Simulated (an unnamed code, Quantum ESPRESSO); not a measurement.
# K2Se (Fm-3m): what goes wrong in a phonon run

Wanted: the program's answer to mistakes in the inputs for K2Se (Fm-3m).

Method: DFT LDA, scalar-relativistic, plane waves, PseudoDojo norm-conserving pseudopotentials, in Quantum ESPRESSO 7.5.

### 1. Starting point

Symmetry: Fm-3m, No. 225, cubic system. The conventional cell has a = 7.451 Å, b = 7.451 Å, c = 7.451 Å, α = 90.00°, β = 90.00°, γ = 90.00°. Nearest to K lie 4 Se at 3.23 Å. Nearest to Se lie 8 K at 3.23 Å. Farther neighbours and most contacts between anions are not listed.

Structure file:

```cif
data_structure
_symmetry_space_group_name_H-M 'P 1'
_symmetry_Int_Tables_number 1
_cell_length_a 5.2687
_cell_length_b 5.2687
_cell_length_c 5.2687
_cell_angle_alpha 60.000
_cell_angle_beta 60.000
_cell_angle_gamma 60.000
_cell_volume 103.42
loop_
_atom_site_label
_atom_site_type_symbol
_atom_site_fract_x
_atom_site_fract_y
_atom_site_fract_z
_atom_site_occupancy
K1 K 0.75000 0.75000 0.75000 1
K2 K 0.25000 0.25000 0.25000 1
Se3 Se 0.00000 0.00000 0.00000 1
```

### 2. Self-consistent run for the response

Perturbation theory inherits every error of the wavefunctions, so the threshold is set near the limit of the arithmetic. With a gap, occupations are fixed, which also allows the response to an electric field.

scf.in

```
 &control
    calculation='scf',
    prefix='x',
    outdir='./tmp',
    pseudo_dir='./pseudo',
    tprnfor=.true.,
    tstress=.true.,
 /
 &system
    ibrav=0,
    nat=3,
    ntyp=2,
    ecutwfc=78.0,
    occupations='fixed',
    nbnd=19,
 /
 &electrons
    conv_thr=1.0d-12,
    mixing_beta=0.7,
    electron_maxstep=100,
 /
ATOMIC_SPECIES
 K      39.0983  K.upf
 Se     78.9710  Se.upf
CELL_PARAMETERS angstrom
    -3.725547025    0.000000000    3.725547025
     0.000000000    3.725547025    3.725547025
    -3.725547025    3.725547025    0.000000000
ATOMIC_POSITIONS crystal
 K      0.750000000   0.750000000   0.750000000
 K      0.250000000   0.250000000   0.250000000
 Se     0.000000000   0.000000000   0.000000000
K_POINTS automatic
 6 6 6 0 0 0
```

Command:

```sh
$ OMP_NUM_THREADS=1 mpirun -n 4 pw.x -nk 4 -in scf.in > scf.out
```

What it wrote:

```text
[banners, grids, parts of the stress and lines that vanish by symmetry left out]
Program PWSCF v.7.5
     Message from routine setup:
     using ibrav=0 with symmetry is DISCOURAGED, use correct ibrav instead
[...]
kinetic-energy cutoff     =      78.0000  Ry
     charge density cutoff     =     312.0000  Ry
     scf convergence threshold =      1.0E-12
[...]
Exchange-correlation= SLA  PW   NOGX NOGC
                           (   1   4   0   0   0   0   0)
[...]
48 Sym. Ops., with inversion, found
[...]
number of k points=    16
[...]
End of self-consistent calculation
[...]
highest occupied, lowest unoccupied level (ev):     3.3214    5.3968
!    total energy              =    -362.29578431 Ry
[...]
convergence has been achieved in  13 iterations
[...]
atom    1 type  1   force =    -0.00000000    0.00000000   -0.00000000
     atom    2 type  1   force =    -0.00000000   -0.00000000    0.00000000
     atom    3 type  2   force =    -0.00000000   -0.00000000    0.00000000
     Total force =     0.000000     Total SCF correction =     0.000000
[...]
total   stress  (Ry/bohr**3)                   (kbar)     P=       -1.23
[...]
XML data file, charge density, pseudopotentials, collected wavefunctions

   JOB DONE.
```

Elapsed: 20 s, on 4 MPI ranks of Arm Neoverse V1, shared host; 78 s of CPU time.

This step gave:

- volume per atom: 34.47 Å³
- pressure: -0.123 GPa
- gap on the k-mesh: 2.075 eV

The cell stands at -0.12 GPa, close enough for phonons.

### 3. Zone-centre response

At q = 0 one unit cell holds all displacements; symmetry groups them into irreducible representations that are solved one by one. The response to a field gives ε∞ and the Born charges, which polar modes need.

ph.in

```
phonons
 &inputph
    prefix='x',
    outdir='./tmp',
    fildyn='g.dyn',
    tr2_ph=1.0d-18,
    epsil=.true.,
 /
0.000000000 0.000000000 0.000000000
```

Command:

```sh
$ OMP_NUM_THREADS=1 mpirun -n 4 ph.x -nk 4 -in ph.in > ph.out
```

What it wrote:

```text
[banners, grids, parts of the stress and lines that vanish by symmetry left out]
[banner, memory and clock lines left out]
Program PHONON v.7.5

     ./tmp/x.save/

     IMPORTANT: XC functional enforced from input :
     Exchange-correlation= PW
                           (   1   4   0   0   0   0   0)
     Any further DFT definition will be discarded
     Please, verify this is what you really want

     G-vector sticks info

     Reading collected, re-writing distributed wavefunctions in ./tmp/

     Number and degeneracy of irreps per q-point
       N         xq(1)         xq(2)         xq(3)   N irreps
       1   0.000000000   0.000000000   0.000000000       3
        3   3   3

     Calculation of q =    0.0000000   0.0000000   0.0000000

     phonons

     bravais-lattice index     =            0
     lattice parameter (alat)  =       9.9564  a.u.
     unit-cell volume          =     697.9057 (a.u.)^3
     number of atoms/cell      =            3
     number of atomic types    =            2
     kinetic-energy cut-off    =      78.0000  Ry
     charge density cut-off    =     312.0000  Ry
     convergence threshold     =      1.0E-18
     beta                      =       0.7000
     number of iterations used =            4
     Exchange-correlation= PW
                           (   1   4   0   0   0   0   0)

     celldm(1)=    9.95644  celldm(2)=    0.00000  celldm(3)=    0.00000
     celldm(4)=    0.00000  celldm(5)=    0.00000  celldm(6)=    0.00000

     crystal axes: (cart. coord. in units of alat)
               a(1) = ( -0.7071  0.0000  0.7071 )
               a(2) = (  0.0000  0.7071  0.7071 )
               a(3) = ( -0.7071  0.7071  0.0000 )

     reciprocal axes: (cart. coord. in units 2 pi/alat)
               b(1) = ( -0.7071 -0.7071  0.7071 )
               b(2) = (  0.7071  0.7071  0.7071 )
               b(3) = ( -0.7071  0.7071 -0.7071 )

     Atoms inside the unit cell:

     Cartesian axes

     site n.  atom      mass           positions (alat units)
        1  K      39.0983   tau(    1) = (   -1.06066    1.06066    1.06066  )
        2  K      39.0983   tau(    2) = (   -0.35355    0.35355    0.35355  )
        3  Se     78.9710   tau(    3) = (    0.00000    0.00000    0.00000  )

     Computing dynamical matrix for
                    q = (   0.0000000   0.0000000   0.0000000 )

     49 Sym.Ops. (with q -> -q+G )

     G cutoff =  783.4345  (  64767 G-vectors)     FFT grid: ( 60, 60, 60)
     number of k points=    16
                       cart. coord. in units 2pi/alat
        k(    1) = (   0.0000000   0.0000000   0.0000000), wk =   0.0092593
        k(    2) = (  -0.1178511   0.1178511  -0.1178511), wk =   0.0740741
        k(    3) = (  -0.2357023   0.2357023  -0.2357023), wk =   0.0740741
        [... further k-points left out ...]

     PseudoPot. # 1 for K  read from file:
     ./pseudo/K.upf
     Pseudo is Norm-conserving + core correction, Zval =  9.0
     Using radial grid of 2170 points,  6 beta functions with:
                l(1) =   0
                l(2) =   0
                l(3) =   1
                l(4) =   1
                l(5) =   2
                l(6) =   2

     PseudoPot. # 2 for Se read from file:
     ./pseudo/Se.upf
     Pseudo is Norm-conserving + core correction, Zval = 16.0
     Using radial grid of 1198 points,  6 beta functions with:
                l(1) =   0
                l(2) =   0
                l(3) =   1
                l(4) =   1
                l(5) =   2
                l(6) =   2

     Mode symmetry, O_h (m-3m)  point group:

     Electric field:
     Dielectric constant
     Born effective charges as d Force / d E

     Atomic displacements:
     There are    3 irreducible representations

     Representation     1      3 modes -  To be done

     Representation     2      3 modes -  To be done

     Representation     3      3 modes -  To be done

     Alpha used in Ewald sum =   2.8000

     Electric Fields Calculation

      thresh= 1.000E-02 alpha_mix =  0.700 |ddv_scf|^2 =  1.307E-07

      thresh= 3.615E-05 alpha_mix =  0.700 |ddv_scf|^2 =  2.066E-08

      thresh= 1.437E-05 alpha_mix =  0.700 |ddv_scf|^2 =  3.378E-10

      thresh= 1.838E-06 alpha_mix =  0.700 |ddv_scf|^2 =  1.657E-11

      thresh= 4.070E-07 alpha_mix =  0.700 |ddv_scf|^2 =  1.384E-12

      thresh= 1.176E-07 alpha_mix =  0.700 |ddv_scf|^2 =  1.033E-14

      thresh= 1.016E-08 alpha_mix =  0.700 |ddv_scf|^2 =  5.064E-16

      thresh= 2.250E-09 alpha_mix =  0.700 |ddv_scf|^2 =  1.448E-18

      thresh= 1.203E-10 alpha_mix =  0.700 |ddv_scf|^2 =  1.201E-19

     End of electric fields calculation

          Dielectric constant in cartesian axis

          (       3.441310501      -0.000000000      -0.000000000 )
          (       0.000000000       3.441310501      -0.000000000 )
          (      -0.000000000       0.000000000       3.441310501 )

          Effective charges (d Force / dE) in cartesian axis without acoustic sum rule applied (asr)

           atom    1  K     Mean Z*:        0.93005
      Ex  (        0.93005        0.00000       -0.00000 )
      Ey  (        0.00000        0.93005        0.00000 )
      Ez  (       -0.00000        0.00000        0.93005 )
           atom    2  K     Mean Z*:        0.93005
      Ex  (        0.93005       -0.00000       -0.00000 )
      Ey  (       -0.00000        0.93005        0.00000 )
      Ez  (       -0.00000        0.00000        0.93005 )
           atom    3  Se    Mean Z*:       -1.86197
      Ex  (       -1.86197        0.00000        0.00000 )
      Ey  (        0.00000       -1.86197        0.00000 )
      Ez  (       -0.00000        0.00000       -1.86197 )

          Effective charges Sum: Mean:       -0.00188
             -0.00188        0.00000       -0.00000
              0.00000       -0.00188        0.00000
             -0.00000        0.00000       -0.00188

          Effective charges (d Force / dE) in cartesian axis with asr applied:
           atom    1  K     Mean Z*:        0.93067
      E*x (        0.93067        0.00000       -0.00000 )
      E*y (        0.00000        0.93067        0.00000 )
      E*z (        0.00000        0.00000        0.93067 )
           atom    2  K     Mean Z*:        0.93067
      E*x (        0.93067       -0.00000       -0.00000 )
      E*y (       -0.00000        0.93067       -0.00000 )
      E*z (       -0.00000       -0.00000        0.93067 )
           atom    3  Se    Mean Z*:       -1.86134
      E*x (       -1.86134        0.00000        0.00000 )
      E*y (        0.00000       -1.86134       -0.00000 )
      E*z (        0.00000       -0.00000       -1.86134 )

     Representation #   1 modes #   1   2   3

     Self-consistent Calculation

      thresh= 1.000E-02 alpha_mix =  0.700 |ddv_scf|^2 =  2.217E-07

      thresh= 4.708E-05 alpha_mix =  0.700 |ddv_scf|^2 =  4.404E-08

      thresh= 2.099E-05 alpha_mix =  0.700 |ddv_scf|^2 =  2.157E-10

      thresh= 1.469E-06 alpha_mix =  0.700 |ddv_scf|^2 =  1.393E-12

      thresh= 1.180E-07 alpha_mix =  0.700 |ddv_scf|^2 =  9.366E-15

[...]
End of self-consistent calculation

     Convergence has been achieved

     Representation #   2 modes #   4   5   6

     Self-consistent Calculation

[...]
End of self-consistent calculation

     Convergence has been achieved

     Representation #   3 modes #   7   8   9

     Self-consistent Calculation

[...]
thresh= 3.501E-05 alpha_mix =  0.700 |ddv_scf|^2 =  2.255E-08

      thresh= 1.502E-05 alpha_mix =  0.700 |ddv_scf|^2 =  2.926E-10

      thresh= 1.711E-06 alpha_mix =  0.700 |ddv_scf|^2 =  1.781E-11

      thresh= 4.221E-07 alpha_mix =  0.700 |ddv_scf|^2 =  9.386E-14

      thresh= 3.064E-08 alpha_mix =  0.700 |ddv_scf|^2 =  3.238E-16

      thresh= 1.799E-09 alpha_mix =  0.700 |ddv_scf|^2 =  9.402E-18

      thresh= 3.066E-10 alpha_mix =  0.700 |ddv_scf|^2 =  4.766E-20

     End of self-consistent calculation

     Convergence has been achieved

     Number of q in the star =    1
     List of q in the star:
          1   0.000000000   0.000000000   0.000000000

          Dielectric constant in cartesian axis

          (       3.441310501      -0.000000000      -0.000000000 )
          (       0.000000000       3.441310501      -0.000000000 )
          (      -0.000000000       0.000000000       3.441310501 )

          Effective charges (d Force / dE) in cartesian axis without acoustic sum rule applied (asr)

           atom    1  K     Mean Z*:        0.93005
      Ex  (        0.93005        0.00000       -0.00000 )
      Ey  (        0.00000        0.93005        0.00000 )
      Ez  (       -0.00000        0.00000        0.93005 )
           atom    2  K     Mean Z*:        0.93005
      Ex  (        0.93005       -0.00000       -0.00000 )
      Ey  (       -0.00000        0.93005        0.00000 )
      Ez  (       -0.00000        0.00000        0.93005 )
           atom    3  Se    Mean Z*:       -1.86197
      Ex  (       -1.86197        0.00000        0.00000 )
      Ey  (        0.00000       -1.86197        0.00000 )
      Ez  (       -0.00000        0.00000       -1.86197 )

          Effective charges Sum: Mean:       -0.00188
             -0.00188        0.00000       -0.00000
              0.00000       -0.00188        0.00000
             -0.00000        0.00000       -0.00188

          Effective charges (d Force / dE) in cartesian axis with asr applied:
           atom    1  K     Mean Z*:        0.93067
      E*x (        0.93067        0.00000       -0.00000 )
      E*y (        0.00000        0.93067        0.00000 )
      E*z (        0.00000        0.00000        0.93067 )
           atom    2  K     Mean Z*:        0.93067
      E*x (        0.93067       -0.00000       -0.00000 )
      E*y (       -0.00000        0.93067       -0.00000 )
      E*z (       -0.00000       -0.00000        0.93067 )
           atom    3  Se    Mean Z*:       -1.86134
      E*x (       -1.86134        0.00000        0.00000 )
      E*y (        0.00000       -1.86134       -0.00000 )
      E*z (        0.00000       -0.00000       -1.86134 )

     Diagonalizing the dynamical matrix

     q = (    0.000000000   0.000000000   0.000000000 )

 **************************************************************************
     freq (    1) =      -0.078532 [THz] =      -2.619533 [cm-1]
     freq (    2) =      -0.078532 [THz] =      -2.619533 [cm-1]
     freq (    3) =      -0.078532 [THz] =      -2.619533 [cm-1]
     freq (    4) =       3.819795 [THz] =     127.414661 [cm-1]
     freq (    5) =       3.819795 [THz] =     127.414661 [cm-1]
     freq (    6) =       3.819795 [THz] =     127.414661 [cm-1]
     freq (    7) =       4.000865 [THz] =     133.454498 [cm-1]
     freq (    8) =       4.000865 [THz] =     133.454498 [cm-1]
     freq (    9) =       4.000865 [THz] =     133.454498 [cm-1]
 **************************************************************************

     Mode symmetry, O_h (m-3m)  point group:

     freq (   1-   3) =         -2.6  [cm-1]   --> T_1u G_15  G_4- I
     freq (   4-   6) =        127.4  [cm-1]   --> T_2g G_25' G_5+ R
     freq (   7-   9) =        133.5  [cm-1]   --> T_1u G_15  G_4- I
```

Wall time 15 min (4 MPI ranks); 39 min of CPU time.

This step gave:

```yaml
miss_of_the_charge_sum_rule: 0.001870 e
largest_acoustic_frequency_at_the_zone_centre_before_the_sum_rule: -2.62 cm⁻¹
highest_optical_zone_centre_mode_no_lo_to_term: 133.4 cm⁻¹
lowest_optical_zone_centre_mode: 127.4 cm⁻¹
mean_high_frequency_dielectric_constant: 3.441
largest_born_charge_in_size_third_of_the_trace: 1.862 e
```

Optical modes; normalised displacements of the dynamical-matrix file. Modes at Γ, with each element's share of the kinetic energy:

```tsv
mode	frequency (cm⁻¹)	symmetry	K %	Se %
1	127.4	T2g	100	0
2	127.4	T2g	100	0
3	127.4	T2g	100	0
4	133.5	T1u	50	50
5	133.5	T1u	50	50
6	133.5	T1u	50	50
```

Displacements in mode 1 (127.4 cm⁻¹), the largest set to 1:
```
K1  -0.27 -0.11 -1.00
K2   0.27  0.11  1.00
Se3  0.00  0.00  0.00
```

Displacements in mode 6 (133.5 cm⁻¹), the largest set to 1:
```
K1  -0.53 -0.22  1.00
K2  -0.53 -0.22  1.00
Se3  0.53  0.21 -0.99
```

Born charge (rows field, columns displacement), before the sum rule (e), principal values of the symmetric part by kind of site:

```tsv
atom	atoms with these values	low	middle	high	mean
K1	2	0.93	0.93	0.93	0.93
Se3	1	-1.86	-1.86	-1.86	-1.86
```

In full for Se3:

```
-1.86  0.00  0.00
 0.00 -1.86  0.00
 0.00  0.00 -1.86
```

High-frequency dielectric tensor:

```
3.44 0.00 0.00
0.00 3.44 0.00
0.00 0.00 3.44
```

The acoustic modes at Γ come out as far as 2.6 cm⁻¹ from zero, where they should vanish, a small numerical error; the Born charges miss their sum rule by 0.0019 e, which is good.

(Part 1 of 2 ends here.)

[Host names and launcher messages were left out of these logs when they were recorded.]

[Logs are printed without paths, hosts, clocks, repeated set-up lines and the standing remarks that a program may print on its own settings, such as how far it seeks lower states.]

[Hosts, paths, dates, database ids (printed as entryN), source tags and the programs' standing remarks are cut or masked in the printed files.]
